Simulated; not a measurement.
# Meshes and cutoff for the phonons of AgI (Fm-3m), part 4 of 4

Aim: how dense must the meshes and how high the cutoff be for the phonons of AgI (Fm-3m)?

DFT LDA, scalar-relativistic, plane waves, PAW; PAW set soft_1.

So far, highest frequency on the path or at a solved wavevector (cm⁻¹): 119 in steps 3, 6, 10, 11 and 12. The relaxed cell has a = 5.900 Å (conventional setting).

## (15) Another cutoff, cutoff 230 eV, q mesh 2×2×2

The cutoff is set to 230 eV on a small fixed q mesh.

Input file input.yaml:

```yaml
crystal:
  lattice:
    - [0.0, 2.9498348938, 2.9498348938]
    - [2.9498348938, 0.0, 2.9498348938]
    - [2.9498348938, 2.9498348938, 0.0]
  atoms:
    - { symbol: Ag, position: [0.0, 0.0, 0.0] }
    - { symbol: I, position: [0.5, 0.5, 0.5] }
kpoints:
  mp_grid: { grid: [12, 12, 12] }
hamiltonian:
  xc: lda
  pseudopotentials: { kind: paw, paw: { folder: soft_1 }, xc_functional: pbe }
scf:
  occupations: { method: gaussian, width: 0.01 }
output:
  eigenvalues: true
phonons:
  method: dfpt
  qmesh: [2, 2, 2]
  temperatures: { t_max: 1000, t_step: 50 }
  qpath:
    path:
      - [[0.0, 0.0, 0.0], [0.5, 0.0, 0.5], [0.625, 0.25, 0.625]]
      - [[0.375, 0.375, 0.75], [0.0, 0.0, 0.0], [0.5, 0.5, 0.5], [0.5, 0.25, 0.75], [0.5, 0.0, 0.5]]
    npoints: 10
basis:
  ecutwfc: 230
```

The run is started by

```
> dft run input.yaml --threads 4 --pin off --max-ram 10240MiB --backend cpu --events-out ev --progress --plain --runs-dir out
```

Numbers of over 12 decimals in the logs are rounded to 6 here.

The program printed:

```text
[...]
Crystal: 2 atoms, lattice volume = 51.336 Å³
Basis set: ecut = 230 eV, 411 PW (Γ), exchange–correlation on 48×48×48 points (8 copies of the dense FFT grid, shifted against one another)
Bands: 22, of which v1, the nominal top of the filled ones, is band 18 counted from 1 (17 counted from 0)
Symmetry: 48 space group operations
k-points: 72 of 1728
[...]
SCF iter   1: F=—  HF=-14811.294581 eV  |F-HF|=—  |Δ(HF+E_count)|=         —  Δρ=4.12e-2  dr2=1.60e0  ethr=3.10e-3  ⟨swp⟩=5.3  Hψ=7039  notcnv=0
[...]
SCF iter   9: F=-14810.614413 eV  HF=-14810.614413 eV  |F-HF|=1.82e-12  |Δ(HF+E_count)|=  1.62e-10  Δρ=8.11e-8  dr2=3.04e-12  ethr=1.00e-12  ⟨swp⟩=4.7  Hψ=8466  notcnv=0
SCF 1 converged in 9 iterations: F = -14810.614413 eV  dr2 = 3.04e-12
[...]
SCF iter   4: F=-14810.614413 eV  HF=-14810.614413 eV  |F-HF|=7.28e-12  |Δ(HF+E_count)|=  5.46e-12  Δρ=1.16e-7  dr2=7.46e-12  ethr=1.00e-12  ⟨swp⟩=1.2  Hψ=3694  notcnv=0
SCF 2 converged in 4 iterations: F = -14810.614413 eV  dr2 = 7.46e-12
k-points: 163 of 1728 (irreducible under 8 space group operations, time reversal used)
[...]
SCF iter   3: F=-14810.614413 eV  HF=-14810.614413 eV  |F-HF|=1.09e-11  |Δ(HF+E_count)|=  1.46e-11  Δρ=1.46e-7  dr2=1.30e-11  ethr=1.00e-12  ⟨swp⟩=1.0  Hψ=7824  notcnv=0
SCF 3 converged in 3 iterations: F = -14810.614413 eV  dr2 = 1.30e-11
[...]
SCF converged after 9 iterations
Free energy (F): -14810.614413 eV
[...]
Internal energy: -14810.614413 eV  (E = F + TS)
E sigma→0 (E₀):  -14810.614413 eV
Fermi energy:    11.037657 eV
[...]
--- Band table (eV; the first three rows and the last of 72) ---
  k-point 0: bands = [... 14 lower, 7.0260, 9.3361, 9.3361, 9.3361, 11.8078, 19.1821, 19.1821, 19.1821]
  k-point 1: bands = [... 14 lower, 7.0650, 8.8989, 9.4629, 9.4629, 12.3340, 18.3443, 19.0580, 19.0580]
  k-point 2: bands = [... 14 lower, 7.1378, 8.2106, 9.8276, 9.8276, 13.2977, 17.4833, 18.3692, 18.3692]
  k-point 71: bands = [... 14 lower, 7.5842, 7.7928, 7.7928, 8.4787, 14.1318, 16.7956, 17.9508, 17.9508]
[...]
ASR residual: 4.893e-5 → 0.000e0 eV/Å²; symmetrization residual: 3.414e-6 eV/Å²
  ASR residual per site (eV/Å²): 4.23e-5 4.89e-5
  Γ frequencies (cm⁻¹): 0.00 0.00 0.00 53.73 53.73 53.73
[...]
ε∞ (high-frequency dielectric tensor):
        8.639297    -0.000000     0.000000
        0.000000     8.639297    -0.000000
        0.000000    -0.000000     8.639297
[...]
Born effective charges Z* (e; rows j = field, columns β = displacement):
    site 0:
         1.72345    0.00000   -0.00000
         0.00000    1.72345    0.00000
         0.00000   -0.00000    1.72345
    site 1:
        -1.72345   -0.00000    0.00000
         0.00000   -1.72345   -0.00000
         0.00000    0.00000   -1.72345
  Z* charge neutrality: 3.492e-5 e pre-enforcement
[...]
optical modes at Γ without the LO–TO term, one row a degenerate level:
      ω (cm⁻¹)  modes    IR ((D/Å)²/amu)
         53.73      3             3.5258
  optical modes at Γ + LO–TO along q̂ = [1.0000, 0.0000, 0.0000]:
      ω (cm⁻¹)  modes    IR ((D/Å)²/amu)
         53.73      2             2.3505
         92.41      1             1.1753
  optical modes at Γ + LO–TO along q̂ = [0.0000, 1.0000, 0.0000]:
      ω (cm⁻¹)  modes    IR ((D/Å)²/amu)
         53.73      2             2.3505
         92.41      1             1.1753
  optical modes at Γ + LO–TO along q̂ = [0.0000, 0.0000, 1.0000]:
      ω (cm⁻¹)  modes    IR ((D/Å)²/amu)
         53.73      2             2.3505
         92.41      1             1.1753
--- Phonons (arbitrary-q DFPT): 3 irreducible q on the 2×2×2 mesh ---
[...]
interpolated dispersion: 63 rows × 6 modes
[...]
```

The job ended after 47 s (4 threads of Arm Neoverse V1, shared host; peak memory 0.94 GiB; 2.7 min of CPU time).

The run finished; it serves as a test, and its numbers are not taken as the result.

## (16) Another cutoff, cutoff 290 eV, q mesh 2×2×2

The cutoff is set to 290 eV on a small fixed q mesh.

Changes to input.yaml since step 15:

```diff
@@ -27,2 +27,2 @@
 basis:
-  ecutwfc: 230
+  ecutwfc: 290
```

The program printed:

```text
[...]
Crystal: 2 atoms, lattice volume = 51.336 Å³
Basis set: ecut = 290 eV, 561 PW (Γ), exchange–correlation on 48×48×48 points (8 copies of the dense FFT grid, shifted against one another)
Bands: 22, of which v1, the nominal top of the filled ones, is band 18 counted from 1 (17 counted from 0)
Symmetry: 48 space group operations
k-points: 72 of 1728
[...]
SCF iter   1: F=—  HF=-14814.765247 eV  |F-HF|=—  |Δ(HF+E_count)|=         —  Δρ=4.55e-2  dr2=1.82e0  ethr=3.10e-3  ⟨swp⟩=5.9  Hψ=7546  notcnv=0
[...]
SCF iter   9: F=-14814.139507 eV  HF=-14814.139507 eV  |F-HF|=3.64e-12  |Δ(HF+E_count)|=  5.46e-11  Δρ=1.26e-7  dr2=7.38e-12  ethr=1.00e-12  ⟨swp⟩=6.7  Hψ=7486  notcnv=0
SCF 1 converged in 9 iterations: F = -14814.139507 eV  dr2 = 7.38e-12
[...]
SCF iter   5: F=-14814.139507 eV  HF=-14814.139507 eV  |F-HF|=7.28e-12  |Δ(HF+E_count)|=  9.09e-12  Δρ=1.26e-7  dr2=9.49e-12  ethr=1.00e-12  ⟨swp⟩=2.0  Hψ=4468  notcnv=0
SCF 2 converged in 5 iterations: F = -14814.139507 eV  dr2 = 9.49e-12
k-points: 163 of 1728 (irreducible under 8 space group operations, time reversal used)
[...]
SCF iter   3: F=-14814.139507 eV  HF=-14814.139507 eV  |F-HF|=4.91e-11  |Δ(HF+E_count)|=  8.00e-11  Δρ=3.66e-7  dr2=7.53e-11  ethr=1.00e-12  ⟨swp⟩=6.3  Hψ=14890  notcnv=0
SCF 3 converged in 3 iterations: F = -14814.139507 eV  dr2 = 7.53e-11
[...]
SCF converged after 9 iterations
Free energy (F): -14814.139507 eV
[...]
Internal energy: -14814.139507 eV  (E = F + TS)
E sigma→0 (E₀):  -14814.139507 eV
Fermi energy:    11.053942 eV
[...]
--- Band table (eV; the first three rows and the last of 72) ---
  k-point 0: bands = [... 14 lower, 7.2048, 9.3170, 9.3170, 9.3170, 11.8605, 19.1086, 19.1086, 19.1086]
  k-point 1: bands = [... 14 lower, 7.2154, 8.8770, 9.4573, 9.4573, 12.3748, 18.2935, 18.9895, 18.9895]
  k-point 2: bands = [... 14 lower, 7.2645, 8.2191, 9.7953, 9.7953, 13.3057, 17.4248, 18.2932, 18.2932]
  k-point 71: bands = [... 14 lower, 7.7338, 7.9133, 7.9133, 8.5268, 14.1068, 16.7413, 17.8728, 17.8728]
[...]
ASR residual: 5.305e-5 → 0.000e0 eV/Å²; symmetrization residual: 2.199e-5 eV/Å²
  ASR residual per site (eV/Å²): 5.30e-5 5.08e-5
  Γ frequencies (cm⁻¹): 0.00 0.00 0.00 80.01 80.01 80.01
[...]
ε∞ (high-frequency dielectric tensor):
        8.689054    -0.000000    -0.000000
        0.000000     8.689054     0.000000
       -0.000000     0.000000     8.689054
[...]
Born effective charges Z* (e; rows j = field, columns β = displacement):
    site 0:
         1.64558    0.00000   -0.00000
         0.00000    1.64558    0.00000
         0.00000   -0.00000    1.64558
    site 1:
        -1.64558   -0.00000    0.00000
        -0.00000   -1.64558   -0.00000
         0.00000    0.00000   -1.64558
  Z* charge neutrality: 1.686e-5 e pre-enforcement
[...]
optical modes at Γ without the LO–TO term, one row a degenerate level:
      ω (cm⁻¹)  modes    IR ((D/Å)²/amu)
         80.01      3             3.2144
  optical modes at Γ + LO–TO along q̂ = [1.0000, 0.0000, 0.0000]:
      ω (cm⁻¹)  modes    IR ((D/Å)²/amu)
         80.01      2             2.1429
        107.36      1             1.0715
  optical modes at Γ + LO–TO along q̂ = [0.0000, 1.0000, 0.0000]:
      ω (cm⁻¹)  modes    IR ((D/Å)²/amu)
         80.01      2             2.1429
        107.36      1             1.0715
  optical modes at Γ + LO–TO along q̂ = [0.0000, 0.0000, 1.0000]:
      ω (cm⁻¹)  modes    IR ((D/Å)²/amu)
         80.01      2             2.1429
        107.36      1             1.0715
--- Phonons (arbitrary-q DFPT): 3 irreducible q on the 2×2×2 mesh ---
[...]
interpolated dispersion: 63 rows × 6 modes
[...]
```

The job ended after 47 s (4 threads; peak memory 1.1 GiB).

The run finished; it serves as a test, and its numbers are not taken as the result.

## (17) Another cutoff, cutoff 360 eV, q mesh 2×2×2

The cutoff is set to 360 eV on a small fixed q mesh.

Changes to input.yaml since step 16:

```diff
@@ -27,2 +27,2 @@
 basis:
-  ecutwfc: 290
+  ecutwfc: 360
```

The program printed:

```text
[...]
Crystal: 2 atoms, lattice volume = 51.336 Å³
Basis set: ecut = 360 eV, 821 PW (Γ), exchange–correlation on 54×54×54 points (8 copies of the dense FFT grid, shifted against one another)
Bands: 22, of which v1, the nominal top of the filled ones, is band 18 counted from 1 (17 counted from 0)
Symmetry: 48 space group operations
k-points: 72 of 1728
[...]
optical modes at Γ + LO–TO along q̂ = [0.0000, 1.0000, 0.0000]:
      ω (cm⁻¹)  modes    IR ((D/Å)²/amu)
         74.67      2             2.1722
        103.63      1             1.0861
  optical modes at Γ + LO–TO along q̂ = [0.0000, 0.0000, 1.0000]:
      ω (cm⁻¹)  modes    IR ((D/Å)²/amu)
         74.67      2             2.1722
        103.63      1             1.0861
--- Phonons (arbitrary-q DFPT): 3 irreducible q on the 2×2×2 mesh ---
[...]
interpolated dispersion: 63 rows × 6 modes
[...]
[key lines of the parts left out:]
SCF converged after 9 iterations
Free energy (F): -14814.360991 eV
Fermi energy:    11.054733 eV
```

The job ended after 71 s (4 threads; peak memory 1.2 GiB).

The highest optical mode at the zone centre (no LO-TO term) is 74.7 cm⁻¹, +0.3 cm⁻¹ against the base run.

## (18) Another cutoff, cutoff 550 eV, q mesh 2×2×2

The cutoff is set to 550 eV on a small fixed q mesh.

Changes to input.yaml since step 17:

```diff
@@ -27,2 +27,2 @@
 basis:
-  ecutwfc: 360
+  ecutwfc: 550
```

The program printed:

```text
[...]
Crystal: 2 atoms, lattice volume = 51.336 Å³
Basis set: ecut = 550 eV, 1459 PW (Γ), exchange–correlation on 64×64×64 points (8 copies of the dense FFT grid, shifted against one another)
Bands: 22, of which v1, the nominal top of the filled ones, is band 18 counted from 1 (17 counted from 0)
Symmetry: 48 space group operations
k-points: 72 of 1728
[...]
optical modes at Γ + LO–TO along q̂ = [0.0000, 1.0000, 0.0000]:
      ω (cm⁻¹)  modes    IR ((D/Å)²/amu)
         74.21      2             2.1727
        103.26      1             1.0864
  optical modes at Γ + LO–TO along q̂ = [0.0000, 0.0000, 1.0000]:
      ω (cm⁻¹)  modes    IR ((D/Å)²/amu)
         74.21      2             2.1727
        103.26      1             1.0864
--- Phonons (arbitrary-q DFPT): 3 irreducible q on the 2×2×2 mesh ---
[...]
interpolated dispersion: 63 rows × 6 modes
[...]
[key lines of the parts left out:]
SCF converged after 9 iterations
Free energy (F): -14814.367197 eV
Fermi energy:    11.053454 eV
```

Elapsed: 2.5 min, on 4 threads; peak memory 1.8 GiB; 9.5 min of CPU time.

The highest optical mode at the zone centre (no LO-TO term) is 74.2 cm⁻¹, -0.2 cm⁻¹ against the base run.

## (19) What came out

| Item | Value |
| --- | --- |
| mean frequency, q mesh 3×3×3 | 70.5 cm⁻¹ |
| highest optical mode at the zone centre (no LO-TO term), k-mesh 4×4×4 | 69.5 cm⁻¹ |
| highest optical mode at the zone centre (no LO-TO term), k-mesh 6×6×6 | 73.9 cm⁻¹ |
| highest optical mode at the zone centre (no LO-TO term), k-mesh 8×8×8 | 74.3 cm⁻¹ |
| highest optical mode at the zone centre (no LO-TO term), k-mesh 12×12×12 | 74.4 cm⁻¹ |
| highest optical mode at the zone centre (no LO-TO term), k-mesh 18×18×18 | 74.4 cm⁻¹ |
| highest optical mode at the zone centre (no LO-TO term), cutoff 170 eV | 135 cm⁻¹ |
| highest optical mode at the zone centre (no LO-TO term), cutoff 230 eV | 53.7 cm⁻¹ |
| highest optical mode at the zone centre (no LO-TO term), cutoff 290 eV | 80.0 cm⁻¹ |
| highest optical mode at the zone centre (no LO-TO term), cutoff 360 eV | 74.7 cm⁻¹ |
| highest optical mode at the zone centre (no LO-TO term), cutoff 550 eV | 74.2 cm⁻¹ |

What this shows: The base run has imaginary modes (down to 26i cm⁻¹), and the series also tests whether they stay. Over the whole q mesh series, coarse runs included, the lowest frequency on the path runs from -26.0 to 0.0 cm⁻¹; from 4×4×4 on it stays within 0.1 cm⁻¹ of the finest run (6×6×6), against a tolerance of 1.0. Over the whole k mesh series, coarse runs included, the lowest mode on the q mesh (acoustic modes at Γ apart) runs from -148.8 to -22.0 cm⁻¹; the two finest runs still differ by up to 4.1 cm⁻¹ in a solved mode, so convergence is not shown. Over the whole cutoff series, coarse runs included, the lowest mode on the q mesh (acoustic modes at Γ apart) runs from -96.3 to -14.5 cm⁻¹; from 360 eV on all solved modes stay within 0.8 cm⁻¹ of the finest run (550 eV), against a tolerance of 1.2. All runs share the cell relaxed at the base settings, which is not exactly at rest under another k mesh or cutoff. Spin-orbit coupling is left out, which can matter for the heavy elements here. The PAW files were made for PBE and serve the other functionals too. These are harmonic frequencies at zero temperature: anharmonic shifts, linewidths and thermal expansion are left out.

[Logs are printed without paths, hosts, clocks, repeated set-up lines and the standing remarks that a program may print on its own settings, such as how far it seeks lower states.]

[Hosts, paths, dates, database ids (printed as entryN), source tags and the programs' standing remarks are cut or masked in the printed files.]
